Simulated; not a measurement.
# Ru_Mg (+1) in a 54-atom cell of MgO (Fm-3m), part 2 of 2

Aim: the structure, spin and electronic states of Ru_Mg in MgO (Fm-3m) with charge +1. The model is a cell of 54 host atoms with 1 Mg taken out and 1 Ru put in.

Plane-wave PAW DFT, r2SCAN; relaxation and single points of a defect supercell at fixed charge in a uniform background.

So far: The starting structure; Relaxing the atoms, r2SCAN.

## 2. Relaxing the atoms, r2SCAN (continued)

Level of this step: plane-wave PAW DFT, r2SCAN; relaxation of all atoms of a defect supercell at fixed charge in a uniform background; PAW set soft_1.

Step by step:

| step | energy less that of the first step (eV) | largest force component (eV/Å) |
| --- | --- | --- |
| 1 | 0.0000 | 1.1771 |
| 2 | -0.7088 | 0.5980 |
| 3 | -0.9722 | 0.4791 |
| 4 | -0.2031 | 2.2915 |
| 5 | -1.0430 | 0.0498 |
| 6 | -1.0442 | 0.0186 |

Relaxation step 4 was tried and not accepted.

The atoms that moved most (Å, from the sites as typed, ahead of the random displacement, the mean shift of all atoms taken out):

| atom | dx | dy | dz | length |
| --- | --- | --- | --- | --- |
| Mg47 | 0.000 | 0.024 | -0.024 | 0.034 |
| O50 | -0.003 | -0.003 | -0.034 | 0.034 |
| Mg15 | -0.002 | 0.023 | 0.024 | 0.033 |
| O32 | 0.004 | 0.033 | 0.003 | 0.033 |
| O46 | -0.004 | -0.033 | -0.003 | 0.033 |
| Mg37 | -0.001 | -0.023 | 0.023 | 0.033 |
| O28 | 0.004 | 0.003 | 0.032 | 0.033 |
| Mg33 | 0.001 | -0.023 | -0.023 | 0.032 |

The largest force component ends at 0.0186 eV/Å, within the tolerance of 0.02 eV/Å. The energy fell by 1.04 eV, counted from the randomly displaced start.

Neighbours of Ru51 at the end:

| atom | distance (Å) |
| --- | --- |
| O50 | 2.070 |
| O46 | 2.071 |
| O32 | 2.071 |
| O28 | 2.071 |
| O44 | 2.132 |
| O34 | 2.133 |
| Mg53 | 2.994 |
| Mg45 | 2.994 |
| Mg13 | 2.994 |
| Mg49 | 2.994 |
| Mg9 | 2.995 |
| Mg39 | 2.995 |
| Mg21 | 2.996 |
| Mg35 | 2.996 |
| Mg33 | 3.008 |
| Mg15 | 3.008 |

## 3. Levels and charges at this geometry

The relaxed structure is kept and the sampling changed to a 2×2×2 shifted mesh. This run also reports how far each state near the gap is spread, and the spin density at the nuclei.

The sampling is now a 2×2×2 shifted mesh.

Input file qp1_M1.point/input.yaml:

```yaml
crystal:
  checkpoint: "../qp1_M1.relax.run"
  host: checkpoint
total_charge: 1
basis:
  ecutwfc: 500
  xc_grid: 2
hamiltonian:
  xc: r2scan
  pseudopotentials: { kind: paw, paw: { folder: soft_1 } }
kpoints:
  mp_grid: { grid: [2, 2, 2], shift: [0.5, 0.5, 0.5] }
magnetization:
  spin_polarized: true
  initial_magnetization: 1
  spin_locking: { lock_magnetization: hard }
scf:
  occupations: { method: fermi_dirac, width: 0.01 }
  max_iter: 80
output:
  forces: true
  eigenvalues: true
  charged_corrections:
    epsilon: 3.24
    static_epsilon: 10.37
    defect_position: [0.666667, 0.666667, 0.333333]
  eigenstates: { localisation: true }
  populations: true
  efg: {}
checkpoint:
  read: "../qp1_M1.relax.run"
  write: "../qp1_M1.point.run"
  compress: false
  write_wavefunctions: false
  write_every: 100000
```

The run is started by

```sh
$ dft run input.yaml --threads 4 --pin off --max-ram 15073MiB --backend cpu --events-out ev --progress --plain --runs-dir out
```

Numbers of over 12 decimals in the logs are rounded to 6 here.

The log of the run:

```text
[...]
crystal.checkpoint: the structure is that of <dir>, a `relax` run, at its step 6: its result, under r2scan at a charge of 1 e; 54 atoms read, 1 with a starting moment; crystal.structure_sha256 for this input is
Ru: output.efg is read without spin–orbit coupling, which moves field gradients at and beside such atoms by some per cent and up to a factor of two; PAW files take it under magnetization.noncollinear and magnetization.spin_orbit
[...]
Crystal: 54 atoms, lattice volume = 502.776 Å³
Basis set: ecut = 500 eV, 12675 PW (Γ), exchange–correlation on 144×144×144 points (8 copies of the dense FFT grid, shifted against one another)
Bands: 273, of which v1, the nominal top of the filled ones, is band 219 counted from 1 (218 counted from 0)
Symmetry: 1 space group operations
[...]
k-points: 4 of 8 (time reversal used)
[...]
Stability of the state it starts from, as read at its close in the collinear treatment: not read, because the mixer in use, unlike msr1, does not test its closes by its own steps (another_mixer); its run was given moments
Starting moments: Σ|m| = 1 μB on 1 of 54 sites; this step starts from the density that it was given
[...]
SCF iter  14: F=-71424.152084 eV  HF=-71424.152084 eV  |F-HF|=5.09e-10  |Δ(HF+E_count)|=   4.71e-8  Δρ=4.75e-7 (↑2.43e-7 ↓4.75e-7)  dr2=1.07e-9  dr2_τ=3.71e-11  dr2_m=2.41e-10  M=1.000 μB ∫|m|=1.125 μB  ethr=2.08e-12  ⟨swp⟩=5.0  Hψ=8534  notcnv=0
SCF 1 converged in 14 iterations: F = -71424.152084 eV  dr2 = 1.07e-9
[...]
this state was not tested for a lower state beside it, because the mixer in use, unlike msr1, does not test its closes by its own steps (another_mixer; see scf.mixing.algorithm and scf.lower_state_search)
SCF converged after 14 iterations
Magnetization: 1.0000 μB (219.0000 up, 218.0000 down)
Absolute magnetization: 1.1230 μB (∫|ρ↑−ρ↓|, with the PAW one-centre terms)
[...]
Per-site moments (μB) at R_I (Å): [(-0.000108444, 0.858867), (-0.000256716, 0.862899), (-7.835547923817097e-7, 0.868183), [... 51 left out ...]
Free energy (F): -71424.152084 eV
[...]
Internal energy: -71424.152084 eV  (E = F + TS)
E sigma→0 (E₀):  -71424.152084 eV
Fermi energy:    10.362549 (↑ 11.146468, ↓ 10.362549) eV
[...]
--- Forces (eV/Å), atoms counted from 1 ---
  atom   1  Mg     0.00091834     0.00185596    -0.01761363
  atom   2  O     -0.00518369     0.00656321     0.00015063
  [... 18 atoms left out ...]
  atom  21  Mg    -0.00080796    -0.00444073    -0.00400244
  [... 6 atoms left out ...]
  atom  28  O     -0.03238268    -0.02815635    -0.04194813
  [... 3 atoms left out ...]
  atom  32  O     -0.03564470    -0.04571045    -0.03081847
  [... 1 atom left out ...]
  atom  34  O      0.00304606     0.02732431     0.02486262
  [... 4 atoms left out ...]
  atom  39  Mg    -0.00265158     0.00657147    -0.01749364
  [... 4 atoms left out ...]
  atom  44  O     -0.01494379    -0.01673824    -0.02572794
  [... 1 atom left out ...]
  atom  46  O      0.02948719     0.04646359     0.03240470
  [... 3 atoms left out ...]
  atom  50  O      0.02533163     0.02989153     0.05502307
  atom  51  Ru     0.01523161    -0.00813022    -0.00863021
  [... 1 atom left out ...]
  atom  53  Mg     0.00055300    -0.00262360     0.00956223
  [... 1 atom left out ...]
  max |Σ_I F_I| component: 2.96e-2 eV/Å
--- PAW observables at the nuclei: V_zz in 10²¹ V/m², potentials from the cell's mean, atoms counted from 1 ---
  [... 40 lines on atoms farther from the defect left out ...]
  atom  21  Mg V_zz =    -0.239669   η = 0.9686   by run symmetry: allowed
            electrostatic potential = -1106.069934 V   contact ρ = 7811.479051 e/Å³   contact ρ_s (e/Å³): all electrons -0.002025, valence -0.001985
  [... 12 lines on atoms farther from the defect left out ...]
  atom  28  O  V_zz =    +5.918330   η = 0.5052   by run symmetry: allowed
[...]
atom  32  O  V_zz =    +5.925672   η = 0.5057   by run symmetry: allowed
[...]
atom  34  O  V_zz =    +6.348846   η = 0.0021   by run symmetry: allowed
[...]
atom  39  Mg V_zz =    -0.300512   η = 0.8431   by run symmetry: allowed
[...]
atom  44  O  V_zz =    +6.352891   η = 0.0009   by run symmetry: allowed
[...]
atom  46  O  V_zz =    +5.920374   η = 0.5075   by run symmetry: allowed
[...]
atom  50  O  V_zz =    +5.932472   η = 0.5061   by run symmetry: allowed
[...]
atom  51  Ru V_zz =   -19.931953   η = 0.0049   by run symmetry: allowed
[...]
atom  53  Mg V_zz =    -0.302252   η = 0.8558   by run symmetry: allowed
[...]
--- Charged-cell corrections in eV (Makov–Payne, q = +1.000 e, ε = 3.240 of the electrons, 10.370 with the ions) ---
[...]
E_corr1          = +0.807157  (monopole, q²α_M/2εL)
  F Makov-Payne    = n/a  (the rows are of the electrons' constant alone; dft place-levels tells what screens the charge)
[...]
--- Band table (eV; the first three rows and the last of 8) ---
[...]
[... further k-points left out ...]
--- Löwdin populations: 54 sites ---
  site symbol       q [e]    m [muB]
     0     Mg      8.4303    -0.0002
     1      O      7.4188    -0.0002
  [... 18 atoms left out ...]
    20     Mg      8.4292    -0.0001
  [... 6 atoms left out ...]
    27      O      7.2213     0.0428
  [... 3 atoms left out ...]
    31      O      7.2210     0.0428
  [... 1 atom left out ...]
    33      O      7.2606    -0.0110
  [... 4 atoms left out ...]
    38     Mg      8.4292    -0.0001
  [... 4 atoms left out ...]
    43      O      7.2606    -0.0110
  [... 1 atom left out ...]
    45      O      7.2210     0.0429
  [... 3 atoms left out ...]
    49      O      7.2208     0.0430
    50     Ru     15.0241     0.8323
  [... 1 atom left out ...]
    52     Mg      8.4292    -0.0001
  [... 1 atom left out ...]
  spilling = 0.008178 (of n_electrons = 437.000000)
```

It took 3 min on 4 threads of Arm Neoverse V2, shared host; peak memory 4 GiB; 12 min of CPU time.

Under r2SCAN at a 2×2×2 shifted mesh the largest force component on this structure is 0.06 eV/Å.

States next to the filling edge at the first k-point, on the run's own zero (eigenstates.tsv). The participation number counts the atoms that a state is spread over, of 54; bands count from 0.

| spin | band | energy (eV) | occupation | participation | largest share on | share |
| --- | --- | --- | --- | --- | --- | --- |
| down | 212 | 7.676 | 1.00 | 24.4 | O24 | 0.07 |
| down | 213 | 7.691 | 1.00 | 22.4 | O12 | 0.06 |
| down | 214 | 7.976 | 1.00 | 26.8 | O22 | 0.05 |
| down | 215 | 7.980 | 1.00 | 26.6 | O26 | 0.05 |
| down | 216 | 9.900 | 1.00 | 2.1 | Ru51 | 0.69 |
| down | 217 | 9.910 | 1.00 | 2.1 | Ru51 | 0.68 |
| down | 218 | 10.755 | 0.00 | 1.9 | Ru51 | 0.72 |
| down | 219 | 12.904 | 0.00 | 2.6 | Ru51 | 0.60 |
| down | 220 | 13.261 | 0.00 | 2.3 | Ru51 | 0.64 |
| down | 221 | 14.192 | 0.00 | 53.7 | O28 | 0.02 |
| down | 222 | 16.134 | 0.00 | 53.3 | O28 | 0.02 |
| up | 213 | 7.687 | 1.00 | 21.7 | O12 | 0.07 |
| up | 214 | 7.971 | 1.00 | 26.7 | O6 | 0.05 |
| up | 215 | 7.974 | 1.00 | 26.2 | O6 | 0.05 |
| up | 216 | 8.806 | 1.00 | 2.8 | Ru51 | 0.58 |
| up | 217 | 9.577 | 1.00 | 2.2 | Ru51 | 0.67 |
| up | 218 | 9.588 | 1.00 | 2.2 | Ru51 | 0.66 |
| up | 219 | 12.734 | 0.00 | 2.5 | Ru51 | 0.61 |
| up | 220 | 12.839 | 0.00 | 2.6 | Ru51 | 0.60 |
| up | 221 | 14.167 | 0.00 | 53.7 | O28 | 0.02 |
| up | 222 | 16.114 | 0.00 | 53.2 | O46 | 0.02 |
| up | 223 | 16.823 | 0.00 | 50.5 | O6 | 0.04 |

Under r2SCAN at the first k-point of a 2×2×2 shifted mesh, the highest filled state is spin down, spread over 2 of 54 atoms, and the lowest empty one, 0.85 eV above it, is spin down, spread over 2 of 54 atoms.

Löwdin populations of the atoms near the centre, and their excess over far atoms of the same element, which can also hold differences between inequivalent host sites (the log counts sites from 0):

| atom | distance from the centre (Å) | electrons | excess |
| --- | --- | --- | --- |
| Ru51 | 0.01 | 15.024 | - |
| O50 | 2.07 | 7.221 | -0.199 |
| O32 | 2.07 | 7.221 | -0.198 |
| O46 | 2.07 | 7.221 | -0.198 |
| O28 | 2.08 | 7.221 | -0.198 |
| O34 | 2.13 | 7.261 | -0.159 |
| O44 | 2.14 | 7.261 | -0.159 |
| Mg39 | 2.99 | 8.429 | -0.003 |

The largest moments in the atoms' spheres: Ru51 0.64, O50 0.04, O46 0.04, O32 0.04, O28 0.04, O34 -0.01 μB.

Contact couplings A = (2/3) μ0 ge μB gN μN ρs / (2S h), for each element's most abundant magnetic isotope:

| atom | isotope | distance from the centre (Å) | contact spin density (e/Å³) | A (MHz) |
| --- | --- | --- | --- | --- |
| Ru51 | 101Ru | 0.01 | -2.60 | 88.7 |
| O46 | 17O | 2.07 | 0.0638 | -5.7 |
| O50 | 17O | 2.07 | 0.0638 | -5.7 |
| O32 | 17O | 2.07 | 0.0636 | -5.7 |
| O28 | 17O | 2.08 | 0.0636 | -5.7 |
| Mg37 | 25Mg | 3.00 | 0.0451 | -1.8 |
| Mg47 | 25Mg | 3.01 | 0.0448 | -1.8 |
| Mg15 | 25Mg | 3.01 | 0.0415 | -1.7 |
| Mg33 | 25Mg | 3.01 | 0.0415 | -1.7 |
| O24 | 17O | 4.70 | 0.0114 | -1.0 |

From the caveats of place-levels on the r2SCAN run of this state at a 2×2×2 shifted mesh, each cut to its opening words:

- charge +1 (1 μB): its alignment with the host at atomic sites is doubtful: the cell is too small to show whether the defect's potential has decayed: take a larger one
- charge +1 (1 μB): flagged: stability check not made

## 4. Outcome

```json
{
  "charge": "+1",
  "total moment": "1.00 μB, locked in the input",
  "energy gained in the first finished relaxation of this state as set up": "1.04 eV, from the randomly displaced start",
  "largest displacement from the ideal sites": "0.03 Å",
  "neighbours of Ru51": "O 2.07, O 2.07, O 2.07, O 2.07, O 2.13, O 2.13 Å",
  "correction by place-levels, image charge and alignment (r2SCAN)": "0.63 eV",
  "move of Ru51 off its site": "0.00 Å",
  "highest filled state at the first k-point": "spin down, spread over 2 of 54 atoms",
  "lowest empty state at the first k-point": "0.85 eV above it, spin down, spread over 2 of 54 atoms",
  "largest moment in an atom's sphere": "0.64 μB on Ru51",
  "largest contact hyperfine coupling": "89 MHz (101Ru, Ru51)"
}
```

What this shows: At charge +1 the cell relaxes by 1.04 eV from its start (a figure that depends in part on that start) in its first finished relaxation; after the last one (r2SCAN) atoms stand up to 0.03 Å from the ideal sites; at the first k-point the highest filled state is spread over 2 of 54 atoms and the lowest empty one lies 0.85 eV above it. place-levels (r2SCAN) holds charge +1 at 1 μB (lowest), 3 μB (1.38 eV over the lowest) and 5 μB (2.35 eV over the lowest), and puts (+2/+1) at 1.13 eV and (+1/0) at 2.33 eV above the valence top, with a gap of 5.68 eV. The energy fell by 1.044 eV from the randomly displaced start; against the sites as typed, Mg47 ends farthest off, by 0.03 Å, once the mean shift is taken out. Against a neutral run at the same places, place-levels reads the difference in charge as narrow (0.89 Å where it is widest against the cell, wide from 1.26 Å); the carrier so read can be that of either run. What this leaves open: the images are only 8.9 Å apart; r2SCAN makes the gap too small and tends to spread out bound carriers; spin–orbit coupling, which can matter with heavy atoms, is left out.

[Logs are printed without paths, hosts, clocks, repeated set-up lines and the standing remarks that a program may print on its own settings, such as how far it seeks lower states.]

[Hosts, paths, dates, database ids (printed as entryN), source tags and the programs' standing remarks are cut or masked in the printed files.]

[A defect's name tells the site on which it was built; relaxed atoms can leave that site.]

[For some hosts the program warned that the k-mesh of the response run may be too coarse for force constants and the static dielectric constant; such warnings are not shown here.]
